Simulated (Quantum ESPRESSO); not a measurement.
# The valence band of H3CF as photoemission sees it, part 6 of 8

Wanted: projected DOS of H3CF, weighted into photoemission and X-ray emission spectra, at several levels of theory.

Quantum ESPRESSO 7.5; DFT, PBE, plane waves, ultrasoft GBRV pseudopotentials, scalar-relativistic (the session's first sound run).

So far. Step 5 (The base run: bands): At this level the gap is 7.23 eV on the path. Step 6 (With LDA: self-consistent run): At this level the gap is 6.74 eV on the k-mesh of the self-consistent run, which can miss the band edges.

**7. With LDA: levels for the DOS**

Level of this step: DFT, LDA, plane waves, ultrasoft GBRV pseudopotentials, scalar-relativistic (Quantum ESPRESSO).

The levels for the density of states are solved on the fixed potential, without another SCF cycle.

Contents of nscf.in:

```
&control
  calculation = 'nscf'
  prefix = 'pes'
  outdir = './tmp'
  pseudo_dir = './pp'
  verbosity = 'high'
/
&system
  ibrav = 0
  nat = 20
  ntyp = 3
  ecutwfc = 40.0
  ecutrho = 200.0
  occupations = 'smearing'
  nbnd = 68
  smearing = 'fd'
  degauss = 0.00147
/
&electrons
  conv_thr = 1.2e-07
  mixing_beta = 0.5
  electron_maxstep = 120
  diago_full_acc = .true.
/
ATOMIC_SPECIES
F 18.9984 f_lda_v1.4.uspp.F.UPF
C 12.0110 c_lda_v1.2.uspp.F.UPF
H 1.0080 h_lda_v1.4.uspp.F.UPF
CELL_PARAMETERS angstrom
 3.959800000 0.000000000 0.000000000
 0.000000000 7.502300000 0.000000000
 -2.638778853 0.000000000 6.300296375
ATOMIC_POSITIONS crystal
F 0.679800000 0.689700000 0.692300000
F 0.320200000 0.189700000 0.807700000
F 0.320200000 0.310300000 0.307700000
F 0.679800000 0.810300000 0.192300000
C 0.875700000 0.849900000 0.731000000
C 0.124300000 0.349900000 0.769000000
C 0.124300000 0.150100000 0.269000000
C 0.875700000 0.650100000 0.231000000
H 0.732400000 0.940600000 0.791400000
H 0.267600000 0.440600000 0.708600000
H 0.267600000 0.059400000 0.208600000
H 0.732400000 0.559400000 0.291400000
H 0.885000000 0.901300000 0.587600000
H 0.115000000 0.401300000 0.912400000
H 0.115000000 0.098700000 0.412400000
H 0.885000000 0.598700000 0.087600000
H 0.147100000 0.828600000 0.849500000
H 0.852900000 0.328600000 0.650500000
H 0.852900000 0.171400000 0.150500000
H 0.147100000 0.671400000 0.349500000
K_POINTS automatic
10 6 6 0 0 0
```

Started as:

```sh
OMP_NUM_THREADS=1 mpirun -n 4 pw.x -nk 4 -in nscf.in > nscf.out
```

The log of the run:

```text
[banner, memory and clock lines left out]
Program PWSCF v.7.5 starts

          URL

     Atomic positions and unit cell read from directory:
     ./tmp/pes.save/

     Message from routine setup:
     using ibrav=0 with symmetry is DISCOURAGED, use correct ibrav instead

     G-vector sticks info

     bravais-lattice index     =            0
     lattice parameter (alat)  =       7.4829  a.u.
     unit-cell volume          =    1263.0637 (a.u.)^3
     number of atoms/cell      =           20
     number of atomic types    =            3
     number of electrons       =        56.00
     number of Kohn-Sham states=           68
     kinetic-energy cutoff     =      40.0000  Ry
     charge density cutoff     =     200.0000  Ry
     Exchange-correlation=  SLA  PZ   NOGX NOGC
                           (   1   1   0   0   0   0   0)

     celldm(1)=   7.482938  celldm(2)=   0.000000  celldm(3)=   0.000000
     celldm(4)=   0.000000  celldm(5)=   0.000000  celldm(6)=   0.000000

     crystal axes: (cart. coord. in units of alat)
               a(1) = (   1.000000   0.000000   0.000000 )
               a(2) = (   0.000000   1.894616   0.000000 )
               a(3) = (  -0.666392   0.000000   1.591064 )

     reciprocal axes: (cart. coord. in units 2 pi/alat)
               b(1) = (  1.000000 -0.000000  0.418834 )
               b(2) = (  0.000000  0.527811 -0.000000 )
               b(3) = (  0.000000  0.000000  0.628510 )

     PseudoPot. # 1 for F  read from file:
     ./pp/f_lda_v1.4.uspp.F.UPF
     Pseudo is Ultrasoft, Zval =  7.0
     Generated by new atomic code, or converted to UPF format
     Using radial grid of  799 points,  4 beta functions with:
                l(1) =   0
                l(2) =   0
                l(3) =   1
                l(4) =   1
     Q(r) pseudized with  8 coefficients,  rinner =    0.950   0.950   0.950

     PseudoPot. # 2 for C  read from file:
     ./pp/c_lda_v1.2.uspp.F.UPF
     Pseudo is Ultrasoft + core correction, Zval =  4.0
     Generated by new atomic code, or converted to UPF format
     Using radial grid of  721 points,  4 beta functions with:
                l(1) =   0
                l(2) =   0
                l(3) =   1
                l(4) =   1
     Q(r) pseudized with  8 coefficients,  rinner =    1.100   1.100   1.100

     PseudoPot. # 3 for H  read from file:
     ./pp/h_lda_v1.4.uspp.F.UPF
     Pseudo is Ultrasoft, Zval =  1.0
     Generated by new atomic code, or converted to UPF format
     Using radial grid of  615 points,  2 beta functions with:
                l(1) =   0
                l(2) =   0
     Q(r) pseudized with  8 coefficients,  rinner =    0.700

     atomic species   valence    mass     pseudopotential
     F                 7.00    18.99840     F ( 1.00)
     C                 4.00    12.01100     C ( 1.00)
     H                 1.00     1.00800     H ( 1.00)

      4 Sym. Ops., with inversion, found ( 2 have fractional translation)

                                    s                        frac. trans.

      isym =  1     identity

 cryst.   s( 1) = (     1          0          0      )
                  (     0          1          0      )
                  (     0          0          1      )

 cart.    s( 1) = (  1.0000000  0.0000000  0.0000000 )
                  (  0.0000000  1.0000000  0.0000000 )
                  (  0.0000000  0.0000000  1.0000000 )

      isym =  2     180 deg rotation - cart. axis [0,1,0]

 cryst.   s( 2) = (    -1          0          0      )    f =(  0.0000000 )
                  (     0          1          0      )       (  0.5000000 )
                  (     0          0         -1      )       ( -0.5000000 )

 cart.    s( 2) = ( -1.0000000  0.0000000 -0.0000000 )    f =(  0.3331960 )
                  (  0.0000000  1.0000000  0.0000000 )       (  0.9473079 )
                  (  0.0000000  0.0000000 -1.0000000 )       ( -0.7955321 )

      isym =  3     inversion

 cryst.   s( 3) = (    -1          0          0      )
                  (     0         -1          0      )
                  (     0          0         -1      )

 cart.    s( 3) = ( -1.0000000  0.0000000 -0.0000000 )
                  (  0.0000000 -1.0000000  0.0000000 )
                  (  0.0000000  0.0000000 -1.0000000 )

      isym =  4     inv. 180 deg rotation - cart. axis [0,1,0]

 cryst.   s( 4) = (     1          0          0      )    f =(  0.0000000 )
                  (     0         -1          0      )       (  0.5000000 )
                  (     0          0          1      )       ( -0.5000000 )

 cart.    s( 4) = (  1.0000000  0.0000000  0.0000000 )    f =(  0.3331960 )
                  (  0.0000000 -1.0000000  0.0000000 )       (  0.9473079 )
                  (  0.0000000  0.0000000  1.0000000 )       ( -0.7955321 )

   Cartesian axes

     site n.     atom                  positions (alat units)
         1        F      tau(   1) = (   0.2184569   1.3067166   1.1014938  )
         2        F      tau(   2) = (  -0.2180448   0.3594086   1.2851026  )
         3        F      tau(   3) = (   0.1151512   0.5878993   0.4895705  )
         4        F      tau(   4) = (   0.5516528   1.5352073   0.3059617  )
         5        C      tau(   5) = (   0.3885675   1.6102340   1.1630680  )
         6        C      tau(   6) = (  -0.3881554   0.6629261   1.2235284  )
         7        C      tau(   7) = (  -0.0549594   0.2843818   0.4279963  )
         8        C      tau(   8) = (   0.7217635   1.2316898   0.3675359  )
         9        H      tau(   9) = (   0.2050174   1.7820757   1.2591683  )
        10        H      tau(  10) = (  -0.2046053   0.8347678   1.1274282  )
        11        H      tau(  11) = (   0.1285906   0.1125402   0.3318960  )
        12        H      tau(  12) = (   0.5382134   1.0598481   0.4636361  )
        13        H      tau(  13) = (   0.4934281   1.7076173   0.9349094  )
        14        H      tau(  14) = (  -0.4930160   0.7603094   1.4516871  )
        15        H      tau(  15) = (  -0.1598200   0.1869986   0.6561549  )
        16        H      tau(  16) = (   0.8266241   1.1343065   0.1393772  )
        17        H      tau(  17) = (  -0.4190000   1.5698787   1.3516091  )
        18        H      tau(  18) = (   0.4194120   0.6225708   1.0349873  )
        19        H      tau(  19) = (   0.7526080   0.3247372   0.2394552  )
        20        H      tau(  20) = (  -0.0858040   1.2720451   0.5560770  )

   Crystallographic axes

     site n.     atom                  positions (cryst. coord.)
         1        F      tau(   1) = (  0.6798000  0.6897000  0.6923000  )
         2        F      tau(   2) = (  0.3202000  0.1897000  0.8077000  )
[...]
0.0000   0.0000   0.0000   0.0000   0.0000   0.0000   0.0000   0.0000
     0.0000   0.0000   0.0000   0.0000   0.0000   0.0000   0.0000   0.0000
     0.0000   0.0000   0.0000   0.0000

          k = 0.0000 0.0000 0.1048 (  5416 PWs)   bands (ev):

[...]
17.4353  17.5880  17.9920  18.1846

     occupation numbers
[...]
0.0000   0.0000   0.0000   0.0000

          k = 0.0000 0.0000 0.2095 (  5409 PWs)   bands (ev):

[...]
17.3054  17.4449  17.7967  18.4986

     occupation numbers
[...]
0.0000   0.0000   0.0000   0.0000

          k = 0.0000 0.0000-0.3143 (  5392 PWs)   bands (ev):

[...]
17.3799  17.3799  18.1588  18.1588

     occupation numbers
[...]
0.0000   0.0000   0.0000   0.0000

          k = 0.0000 0.0880 0.0000 (  5407 PWs)   bands (ev):

[...]
17.2981  17.3996  18.0564  18.0633

     occupation numbers
[...]
0.0000   0.0000   0.0000   0.0000

          k = 0.0000 0.0880 0.1048 (  5409 PWs)   bands (ev):

[...]
17.3106  17.3579  17.7778  18.2034

     occupation numbers
[...]
0.0000   0.0000   0.0000   0.0000

          k = 0.0000 0.0880 0.2095 (  5410 PWs)   bands (ev):

[...]
17.1102  17.3411  17.6003  18.7148

     occupation numbers
[...]
0.0000   0.0000   0.0000   0.0000

          k = 0.0000 0.0880-0.3143 (  5394 PWs)   bands (ev):

[...]
17.3870  17.3870  18.2731  18.2731

     occupation numbers
[...]
0.0000   0.0000   0.0000   0.0000

          k = 0.0000 0.1759 0.0000 (  5384 PWs)   bands (ev):

[...]
occupation numbers
[...]
k = 0.0000 0.1759 0.1048 (  5403 PWs)   bands (ev):

[...]
occupation numbers
[...]
k = 0.0000 0.1759 0.2095 (  5407 PWs)   bands (ev):

[...]
occupation numbers
[...]
k = 0.0000 0.1759-0.3143 (  5410 PWs)   bands (ev):

[...]
occupation numbers
[...]
k = 0.0000-0.2639 0.0000 (  5408 PWs)   bands (ev):

[...]
occupation numbers
[...]
k = 0.0000-0.2639 0.1048 (  5414 PWs)   bands (ev):

[...]
occupation numbers
[...]
k = 0.0000-0.2639 0.2095 (  5408 PWs)   bands (ev):

[...]
occupation numbers
[...]
k = 0.0000-0.2639-0.3143 (  5436 PWs)   bands (ev):

[...]
occupation numbers
[...]
k = 0.1000 0.0000 0.0419 (  5406 PWs)   bands (ev):

[...]
k = 0.1000 0.0000 0.1466 (  5411 PWs)   bands (ev):

[...]
k = 0.1000 0.0000 0.2514 (  5411 PWs)   bands (ev):

[...]
k = 0.1000 0.0000-0.2724 (  5391 PWs)   bands (ev):

[...]
k = 0.1000 0.0000-0.1676 (  5393 PWs)   bands (ev):

[...]
k = 0.1000 0.0000-0.0629 (  5405 PWs)   bands (ev):

[...]
k = 0.1000 0.0880 0.0419 (  5398 PWs)   bands (ev):

[...]
k = 0.1000 0.0880 0.1466 (  5404 PWs)   bands (ev):

[...]
k = 0.1000 0.0880 0.2514 (  5404 PWs)   bands (ev):

[...]
k = 0.1000 0.0880-0.2724 (  5404 PWs)   bands (ev):

[...]
k = 0.1000 0.0880-0.1676 (  5407 PWs)   bands (ev):

[...]
k = 0.1000 0.0880-0.0629 (  5395 PWs)   bands (ev):

[...]
k = 0.1000 0.1759 0.0419 (  5401 PWs)   bands (ev):

[...]
k = 0.1000 0.1759-0.2724 (  5409 PWs)   bands (ev):

[...]
k = 0.1000 0.1759-0.1676 (  5412 PWs)   bands (ev):

[...]
k = 0.1000 0.1759-0.0629 (  5415 PWs)   bands (ev):

[...]
k = 0.1000-0.2639 0.0419 (  5410 PWs)   bands (ev):

[...]
k = 0.1000-0.2639 0.1466 (  5410 PWs)   bands (ev):

[...]
k = 0.1000-0.2639 0.2514 (  5404 PWs)   bands (ev):

[...]
k = 0.1000-0.2639-0.2724 (  5420 PWs)   bands (ev):

[...]
k = 0.1000-0.2639-0.1676 (  5420 PWs)   bands (ev):

[...]
k = 0.1000-0.2639-0.0629 (  5414 PWs)   bands (ev):

[...]
k = 0.2000 0.0000 0.2933 (  5407 PWs)   bands (ev):

[...]
k = 0.2000 0.0000-0.2305 (  5413 PWs)   bands (ev):

[...]
k = 0.2000 0.0000-0.1257 (  5406 PWs)   bands (ev):

[...]
k = 0.2000 0.0000-0.0210 (  5382 PWs)   bands (ev):

[...]
k = 0.2000 0.0880 0.0838 (  5397 PWs)   bands (ev):

[...]
k = 0.2000 0.0880 0.1885 (  5404 PWs)   bands (ev):

[...]
k = 0.2000 0.0880 0.2933 (  5406 PWs)   bands (ev):

[...]
8.9178   9.327
[... cut ...]
3052   7.5807   7.6937   7.8660   8.2675   8.5357
[...]
k = 0.2000 0.1759-0.1257 (  5408 PWs)   bands (ev):

[...]
k = 0.2000 0.1759-0.0210 (  5403 PWs)   bands (ev):

[...]
k = 0.2000-0.2639 0.0838 (  5400 PWs)   bands (ev):

[...]
k = 0.2000-0.2639 0.1885 (  5388 PWs)   bands (ev):

[...]
k = 0.2000-0.2639 0.2933 (  5414 PWs)   bands (ev):

[...]
k = 0.2000-0.2639-0.2305 (  5416 PWs)   bands (ev):

[...]
k = 0.2000-0.2639-0.1257 (  5394 PWs)   bands (ev):

[...]
occupation numbers
[...]
k = 0.2000-0.2639-0.0210 (  5410 PWs)   bands (ev):

[...]
occupation numbers
[...]
k = 0.3000 0.0000 0.1257 (  5398 PWs)   bands (ev):

[...]
occupation numbers
[...]
k = 0.3000 0.0000 0.2304 (  5414 PWs)   bands (ev):

[...]
occupation numbers
[...]
0.0000   0.0000   0.0000   0.0000

          k = 0.3000 0.0000 0.3352 (  5408 PWs)   bands (ev):

[...]
18.2950  18.5101  18.7365  18.8567

     occupation numbers
[...]
0.0000   0.0000   0.0000   0.0000

          k = 0.3000 0.0000-0.1886 (  5400 PWs)   bands (ev):

[...]
17.9686  18.4892  18.7245  18.8897

     occupation numbers
[...]
0.0000   0.0000   0.0000   0.0000

          k = 0.3000 0.0000-0.0839 (  5402 PWs)   bands (ev):

[...]
17.6729  18.1743  18.5381  18.6886

     occupation numbers
[...]
0.0000   0.0000   0.0000   0.0000

          k = 0.3000 0.0000 0.0209 (  5386 PWs)   bands (ev):

[...]
12.4169  12.9241  12.9984  13.3759  13.5335  13.9174  13.9247  14.5267
    14.6871  15.4511  15.8235  16.2757  16.3124  16.8710  16.8991  17.6523
    17.7993  17.8669  18.0568  18.5371

     occupation numbers
     1.0000   1.0000   1.0000   1.0000   1.0000   1.0000   1.0000   1.0000
     1.0000   1.0000   1.0000   1.0000   1.0000   1.0000   1.0000   1.0000
     1.0000   1.0000   1.0000   1.0000   1.0000   1.0000   1.0000   1.0000
     1.0000   1.0000   1.0000   1.0000   0.0000   0.0000   0.0000   0.0000
     0.0000   0.0000   0.0000   0.0000   0.0000   0.0000   0.0000   0.0000
     0.0000   0.0000   0.0000   0.0000   0.0000   0.0000   0.0000   0.0000
     0.0000   0.0000   0.0000   0.0000   0.0000   0.0000
```

The job ended after 1.7 min (4 MPI ranks of Intel Xeon Platinum 8488C (Sapphire Rapids), shared host).

Numbers from this step:

```
Fermi energy : 2.681 eV
```

(Continued in part 7 of 8.)

[Logs are printed without paths, hosts, clocks, repeated set-up lines and the standing remarks that a program may print on its own settings, such as how far it seeks lower states.]

[Hosts, paths, dates, database ids (printed as entryN), source tags and the programs' standing remarks are cut or masked in the printed files.]

[Maps of the electrostatic potential energy from the unnamed code leave out the sawtooth potential of an applied field or a dipole correction, so their vacuum need not be flat; work functions include it.]

[Peak lists hold at most the 14 tallest peaks of each spectrum; further lines can be left out.]
